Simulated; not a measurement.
**Debugging a many-body input for Y2Ti2S2O5 (I4/mmm)**

Aim: the G0W0 gap of Y2Ti2S2O5 (I4/mmm). The first input has a fault.

Main program and level: unnamed code; G0W0 on r2SCAN, plane waves, PAW; PAW set soft_1.

### Step 1. Starting point

Symmetry: I4/mmm, No. 139, tetragonal system. The conventional cell has a = 3.796 Å, b = 3.796 Å, c = 23.091 Å, α = 90.00°, β = 90.00°, γ = 90.00°. Nearest to Y lie 4 O at 2.46 Å and 5 S at 2.83 to 2.96 Å. Ti has 5 O at 1.81 to 1.96 Å and 1 S at 2.93 Å nearest. S has 5 Y at 2.83 to 2.96 Å and 1 Ti at 2.93 Å nearest. Nearest to O lie 2 Ti at 1.81 Å. Nearest to O lie 2 Ti at 1.96 Å and 2 Y at 2.46 Å. Farther neighbours and most contacts between anions are not listed.

Structure file:

```cif
data_structure
_symmetry_space_group_name_H-M 'I4/mmm'
_symmetry_Int_Tables_number 139
_cell_length_a 3.7960
_cell_length_b 3.7960
_cell_length_c 23.0907
_cell_angle_alpha 90.000
_cell_angle_beta 90.000
_cell_angle_gamma 90.000
_cell_volume 332.73
loop_
_atom_site_label
_atom_site_type_symbol
_atom_site_symmetry_multiplicity
_atom_site_Wyckoff_symbol
_atom_site_fract_x
_atom_site_fract_y
_atom_site_fract_z
_atom_site_occupancy
Y1 Y 4 e 0.50000 0.50000 0.16670 1
Ti1 Ti 4 e 0.50000 0.50000 0.42149 1
S1 S 4 e 0.50000 0.50000 0.29475 1
O1 O 2 a 0.00000 0.00000 0.00000 1
O2 O 8 g 0.00000 0.50000 0.40080 1
```

The cell and positions are those that the Materials Project relaxed with its own functionals (PBE, PBE+U or r2SCAN), kept fixed.

### Step 2. First try

The input, input.yaml:

```yaml
crystal:
  lattice:
    - [-1.898002, 1.898002, 11.54533]
    - [1.898002, -1.898002, 11.54533]
    - [1.898002, 1.898002, -11.54533]
  atoms:
    - { symbol: "Y", position: [0.666698, 0.666698, 0.0] }
    - { symbol: "Y", position: [0.333302, 0.333302, 0.0] }
    - { symbol: Ti, position: [0.921493, 0.921493, 0.0] }
    - { symbol: Ti, position: [0.078507, 0.078507, 0.0] }
    - { symbol: S, position: [0.794752, 0.794752, 0.0] }
    - { symbol: S, position: [0.205248, 0.205248, 0.0] }
    - { symbol: O, position: [0.0, 0.0, 0.0] }
    - { symbol: O, position: [0.900805, 0.400805, 0.5] }
    - { symbol: O, position: [0.599195, 0.099195, 0.5] }
    - { symbol: O, position: [0.400805, 0.900805, 0.5] }
    - { symbol: O, position: [0.099195, 0.599195, 0.5] }
kpoints:
  mp_grid: { grid: [2, 2, 2] }
hamiltonian:
  xc: r2scan
  pseudopotentials: { kind: paw, paw: { folder: soft_1 } }
scf:
  occupations: { method: fixed }
gw:
  n_empty_bands: 270
  ecut_chi: 80
  qp_bands: [v3, c3]
  qp_kpoints: band_edges
  screening: { model: contour_deformation }
```

Started as:

```
> dft run input.yaml --threads 3 --pin off --max-ram 92160MiB --backend cuda --events-out ev --progress --plain --runs-dir out --devices 1 --max-vram 13GiB
```

Numbers of over 12 decimals in the logs are rounded to 6 here.

The log of the run:

```text
GPUs: using 1 of 1 available (devices: 1).
Engine: dft, x86_64-unknown-linux-gnu
Pseudopotentials: kind: paw
Pseudopotential: Y, paw, valence charge 11, recommended cutoff 500 eV (meta_gga), soft_1/Y.paw
Pseudopotential: Ti, paw, valence charge 12, recommended cutoff 500 eV (meta_gga), soft_1/Ti.paw
Pseudopotential: S, paw, valence charge 6, recommended cutoff 500 eV (meta_gga), soft_1/S.paw
Pseudopotential: O, paw, valence charge 6, recommended cutoff 500 eV (meta_gga), soft_1/O.paw
Functional definition: r2SCAN
  parameter k0 = 0.174
  parameter k1 = 0.065
  parameter a1 = 4.9479
  exchange = r2scan_x(k0 = k0, k1 = k1, a1 = a1)
  correlation = r2scan_c
concurrent solve slots: 2 of 3 are kept, ahead of what memory takes: no pass of the eigensolver takes more rounds on 2
device memory: the entry about to start is reckoned to put 3.8 GiB on a device that reports 63.0 GiB free (of which the cap on the GPU budget leaves the run 13.0 GiB)
GPU FFT provider: cuFFT
GPU libraries: cuBLAS 13.8.2, cuFFT 12.4.0, cuSOLVER 12.3.4
Crystal: 11 atoms, lattice volume = 166.364 Å³
Basis set: ecut = 500 eV, 4231 PW (Γ), exchange–correlation on 360×360×360 points (64 copies of the dense FFT grid, shifted against one another)
Bands: 55, of which v1, the nominal top of the filled ones, is band 44 counted from 1 (43 counted from 0)
Symmetry: 16 space group operations
Space group: I4/mmm (ITA 139), of the structure as read, at distance tolerance 5.5e-5 Å
k-points: 4 of 8
Non-local potential: Y, projectors of the file, l = 0: 3, l = 1: 2, l = 2: 2, l = 3: 1
Non-local potential: Ti, projectors of the file, l = 0: 3, l = 1: 2, l = 2: 3, l = 3: 1
Non-local potential: S, projectors of the file, l = 0: 2, l = 1: 2, l = 2: 1
Non-local potential: O, projectors of the file, l = 0: 2, l = 1: 2, l = 2: 1
PAW form: soft (Blöchl's): semilocal exchange-correlation on the pseudo side does not see the compensation charge
PAW frozen core: Y, regenerated for the run's functional (the file was generated under x = pbe(κ = 0.804, μ = 0.219515), c = pbe(β = 0.066725))
PAW frozen core: Ti, regenerated for the run's functional (the file was generated under x = pbe(κ = 0.804, μ = 0.219515), c = pbe(β = 0.066725))
PAW frozen core: S, regenerated for the run's functional (the file was generated under x = pbe(κ = 0.804, μ = 0.219515), c = pbe(β = 0.066725))
PAW frozen core: O, regenerated for the run's functional (the file was generated under x = pbe(κ = 0.804, μ = 0.219515), c = pbe(β = 0.066725))
PAW one-centre angular grid: Y, 590 points (default); XC on 160 Gauss nodes
PAW one-centre angular grid: Ti, 590 points (default); XC on 160 Gauss nodes
PAW one-centre angular grid: S, 302 points (default); XC on 160 Gauss nodes
PAW one-centre angular grid: O, 302 points (default); XC on 160 Gauss nodes
Initial density: superposition of atomic densities (chi_scale 0.1, normalization cell, long waves of neutral atoms (reshape's long-wave potential 2.92 eV rms, cloud 2.95 Å wide))
Initial wavefunctions: pseudopotential atomic-orbital guess
GPU buffer pool allocated for 729000 grid points (all kernels)
GPU transforms: local potential and band sums: pruned to the plane-wave sphere, on 90×90×90
Functional: x = r2scan, c = r2scan; τ floored in thin density (d = 2e-4 eV/Å³)
SCF iter   1: F=—  HF=-17405.844464 eV  |F-HF|=—  |Δ(HF+E_count)|=         —  Δρ=4.90e-2  dr2=1.17e1  dr2_τ=5.24e-1  ethr=3.10e-3  ⟨swp⟩=5.5  Hψ=742  notcnv=0  defer=33
preconditioner: auto → Resta (q_TF=auto, 2.454 Å⁻¹)  ε∞=4.0  [insulator: Δε(μ)=2.457 eV  Ē_g=13.641 eV  n_scr=44 (ndim 8)  ℏωp=23.7 eV  f_vac=0.046  ε∞_Penn≈4.0]
SCF iter   2: F=—  HF=-17404.824561 eV  |F-HF|=—  |Δ(HF+E_count)|=    1.02e0  Δρ=2.43e-2  dr2=1.65e0  dr2_τ=8.01e-2  ethr=3.10e-3  ⟨swp⟩=3.5  Hψ=463  notcnv=0  defer=34
[...]
NSCF: frozen V_eff on 4 k-points
G₀W₀ screening: q 1/4
[... further progress lines ...]
device memory: the entry about to start is reckoned to put 0.9 GiB on a device that reports 62.1 GiB free (of which the cap on the GPU budget leaves the run 13.0 GiB)
NSCF: frozen V_eff on 1 k-points
device memory: the entry about to start is reckoned to put 0.9 GiB on a device that reports 61.2 GiB free (of which the cap on the GPU budget leaves the run 13.0 GiB)
NSCF: frozen V_eff on 1 k-points
device memory: the entry about to start is reckoned to put 0.9 GiB on a device that reports 59.6 GiB free (of which the cap on the GPU budget leaves the run 13.0 GiB)
NSCF: frozen V_eff on 1 k-points
SCF converged after 11 iterations
Free energy (F): -17404.880259 eV
Harris-Foulkes:  -17404.880259 eV  (|F-HF|=1.18e-8)
Internal energy: -17404.880259 eV  (E = F + TS)
E sigma→0 (E₀):  -17404.880259 eV
Fermi energy:    8.422826 eV
--- Per-component energies (eV) ---
  E_band       = -745.063267
  E_kinetic    = 2251.662909
  E_local      = -6423.259856  (includes V_loc(G=0)·N_el)
  E_nonlocal   = 487.972658
  E_hartree    = 2496.637724
  E_xc         = -1104.142059
  E_vxc        = -1483.325220  (∫ρ·V_xc dr)
  E_paw        = -9815.019934  (= ΣΔE_a)
  E_vpaw       = -658.871050  (= ΣTr[D̂ρ^β])
  E_aug_tail   = 0.001296  (compensation charges beyond the density's cutoff)
  E_vtau       = 87.475175  (kinetic-family band-sum trace: ∫τ·v_τ [+ j·A + Jᵃ·Aᵃ] dr)
  E_ewald      = -5297.538939
  E_core_change = -1.194057  (= ΣΔE_core)
  E_smearing   = -0.000000  (= −TS)
  E_closure    = 0.000000  (closes the sum)
  Σ components = -17404.880259   (vs F -17404.880259, Δ=0.00e0)
--- Band table (eV) ---
  k-point 0: bands = [... 40 lower, 7.1096, 8.1296, 8.4228, 8.4228, 9.5736, 9.5974, 10.7926, 10.7926, ... 7 higher]
  k-point 1: bands = [... 40 lower, 6.8133, 6.8140, 7.1935, 7.2151, 10.4372, 10.4378, 11.1970, 11.4930, ... 7 higher]
  k-point 2: bands = [... 40 lower, 7.0255, 7.0296, 7.4838, 7.6226, 10.4005, 10.8441, 10.9208, 10.9490, ... 7 higher]
  k-point 3: bands = [... 40 lower, 7.1192, 8.0446, 8.4227, 8.4227, 9.5751, 9.5959, 10.7980, 10.7980, ... 7 higher]
--- G₀W₀: contour deformation, 7 samples at zero and on the imaginary axis and 1 off it, 8 q-points, 270 empty bands' worth ---
  eigenvalues of the whole cell's RPA ε∞ on this k-mesh (on a slab, of 1 + 4πα/V) = 5.6376, 6.1987, 6.1987; static W/v taken at q = 0 is 0.132569
  bands read: the sum over 314 bands ends inside a degenerate multiplet in 2 slots, whose members it reads at an even weight; the widest, k=0: bands 314 to 315 (counted from 1) at 1/2 each
  gw.qp_kpoints: band_edges: 4 of 4 stored k-points solved, in 1 pass; an edge of the gap read off the rows below is read off those points alone
    ik  band        ε_KS         Σx   Σc(E_QP)       V_xc       Z   E_QP_lin       E_QP  E_QP is
     0    42      8.1296   -19.1320     2.4838   -16.4160  0.7675     7.8966     7.8974  root
     0    43      8.4228   -19.1684     2.6420   -16.1799  0.7700     8.0745     8.0763  root
     0    44      8.4228   -19.1684     2.6420   -16.1799  0.7700     8.0745     8.0763  root
     0    45      9.5736   -12.2633    -6.9573   -20.5904  0.7279    10.9878    10.9434  root
     0    46      9.5974   -12.2959    -6.9847   -20.6549  0.7271    11.0167    10.9716  root
     0    47     10.7926   -13.9723    -6.3733   -21.7415  0.7209    12.2373    12.1885  root
     1    42      6.8140   -26.3275     5.0242   -21.4741  0.7291     6.9845     6.9848  root
     1    43      7.1935   -18.1998     2.5638   -15.1987  0.7660     6.7529     6.7562  root
     1    44      7.2151   -18.4131     2.6038   -15.3991  0.7653     6.8020     6.8049  root
     1    45     10.4372   -14.3652    -6.3836   -22.2267  0.7220    11.9680    11.9151  root
     1    46     10.4378   -14.3630    -6.3856   -22.2263  0.7220    11.9683    11.9155  root
     1    47     11.1970   -13.9098    -5.7078   -20.9056  0.7401    12.5197    12.4849  root
     2    42      7.0296   -18.8344     2.8194   -15.6551  0.7586     6.6675     6.6697  root
     2    43      7.4838   -18.5561     2.3451   -15.9748  0.7640     7.2467     7.2476  root
[...]
3    43      8.4227   -19.1593     2.6393   -16.1730  0.7700     8.0738     8.0757  root
     3    44      8.4227   -19.1593     2.6393   -16.1730  0.7700     8.0738     8.0757  root
     3    45      9.5751   -12.2686    -6.9629   -20.6022  0.7277    10.9903    10.9457  root
     3    46      9.5959   -12.2904    -6.9790   -20.6428  0.7272    11.0143    10.9693  root
     3    47     10.7980   -13.9660    -6.3915   -21.7538  0.7205    12.2434    12.1943  root
```

Wall time 20 s (1 × NVIDIA H100 80GB HBM3 (shared by 6 runs) with 3 threads of AMD EPYC 7R13 (Zen 3), shared host); peak memory 3.2 GiB.

**What went wrong?**

The run ended normally, though the input holds a fault or crude settings.

The fault: G0W0 on a mesh far too coarse. So few points can't sample the density or the screening, and the band edges may lie elsewhere in the zone.

It printed a gap of 2.87 eV, which is an artefact of the settings.

### Step 3. A better input

G0W0 replaces the xc potential by the self-energy, built once from these orbitals. Only a window of levels is corrected, while the sums run over the empty bands that the input names. This step takes PAW set soft_1 files.

input.yaml, as its differences from that of step 2:

```diff
@@ -18,3 +18,3 @@
 kpoints:
-  mp_grid: { grid: [2, 2, 2] }
+  mp_grid: { grid: [6, 6, 6] }
 hamiltonian:
@@ -25,4 +25,4 @@
 gw:
-  n_empty_bands: 270
-  ecut_chi: 80
+  n_empty_bands: 355
+  ecut_chi: 96
   qp_bands: [v3, c3]
```

The log of the run:

```text
GPUs: using 1 of 1 available (devices: 1).
[...]
GPU FFT provider: cuFFT
GPU libraries: cuBLAS 13.8.2, cuFFT 12.4.0, cuSOLVER 12.3.4
Crystal: 11 atoms, lattice volume = 166.364 Å³
Basis set: ecut = 500 eV, 4231 PW (Γ), exchange–correlation on 360×360×360 points (64 copies of the dense FFT grid, shifted against one another)
Bands: 55, of which v1, the nominal top of the filled ones, is band 44 counted from 1 (43 counted from 0)
[... 1 set-up line as in the run before ...]
[...]
k-points: 30 of 216
[...]
GPU buffer pool allocated for 729000 grid points (all kernels)
[...]
SCF iter   1: F=—  HF=-17406.018365 eV  |F-HF|=—  |Δ(HF+E_count)|=         —  Δρ=4.90e-2  dr2=1.19e1  dr2_τ=5.29e-1  ethr=3.10e-3  ⟨swp⟩=5.4  Hψ=5658  notcnv=0  defer=231
[...]
0    42      8.1002   -19.2194     2.4240   -16.4540  0.7670     7.7571     7.7588  root
     0    43      8.3786   -18.7301     2.1534   -16.1908  0.7773     7.9908     7.9927  root
     0    44      8.3786   -18.7301     2.1534   -16.1908  0.7773     7.9908     7.9927  root
     0    45      9.5379   -12.6887    -6.7179   -20.6364  0.7312    10.7996    10.7677  root
     0    46      9.5617   -12.7158    -6.7504   -20.7008  0.7304    10.8287    10.7963  root
     0    47     10.7513   -13.9104    -6.5804   -21.7404  0.7123    12.0463    12.0009  root
     1    42      7.3858   -18.5940     2.4235   -15.7972  0.7655     7.0102     7.0125  root
     1    43      7.9210   -18.5305     2.2165   -15.9140  0.7737     7.5188     7.5210  root
[...]
29    44      8.3783   -18.7180     2.1500   -16.1812  0.7773     7.9897     7.9916  root
    29    45      9.5393   -12.6917    -6.7250   -20.6474  0.7310    10.8020    10.7700  root
    29    46      9.5604   -12.7126    -6.7431   -20.6894  0.7305    10.8262    10.7940  root
    29    47     10.7563   -13.9004    -6.6009   -21.7516  0.7120    12.0523    12.0066  root
[key lines of the parts left out:]
SCF converged after 10 iterations
Free energy (F): -17404.981780 eV
Fermi energy:    8.378582 eV
```

Run time: 7.3 min. Hardware: 1 × NVIDIA H100 80GB HBM3 (shared by 6 runs) with 3 threads; peak memory 4.9 GiB; 14 min of CPU time.

Numbers from this step:

* bands summed: 399
* RPA ε∞ on this mesh (eigenvalues): 5.708, 5.708, 5.791
* plane waves in the screening matrix: 343
* q-points in the mesh: 216
* G0W0 gap on the mesh: 2.775 eV
* k of the valence top: 0, 0, 0
* k of the conduction bottom: 0, 0, 0
* starting gap on the mesh: 1.159 eV
* Z at the valence top: 0.7773
* Z at the conduction bottom: 0.7312
* least direct G0W0 gap on the computed points: 2.775 eV

The gap on the mesh goes from 1.16 eV to 2.78 eV, a correction of +1.62 eV. Between the two edge states, bare exchange in place of the xc potential would open the gap by 10.49 eV, and correlation takes back 8.87 eV.

### Step 4. What came out

| Item | Value |
| --- | --- |
| first try | converged after 20 s |
| better run | G0W0 gap on the mesh 2.78 eV (6×6×6 mesh, 355 empty bands, screening to 96 eV, PAW set soft_1 files) |

The second run differs in: mesh, empty bands and screening cutoff (eV). Bands and cutoff are finite, so the gap is not at the basis limit. The miss can reach some tenths of an eV and take either sign; the mesh is an error of its own. The many-body steps are scalar-relativistic: spin-orbit coupling is not in them.

[Paths, hosts, dates, memory and timing lines, banners, echoed tables and standing remarks are left out of the program output.]

[Logs are printed without paths, hosts, clocks, repeated set-up lines and the standing remarks that a program may print on its own settings, such as how far it seeks lower states.]

[Runs of the session that timed out or met a known fault of the program may be left out.]

[Cells called generated may have been cut or substituted from an entry of the Crystallography Open Database or the Materials Project.]

[Hosts, paths, dates, database ids (printed as entryN), source tags and the programs' standing remarks are cut or masked in the printed files.]
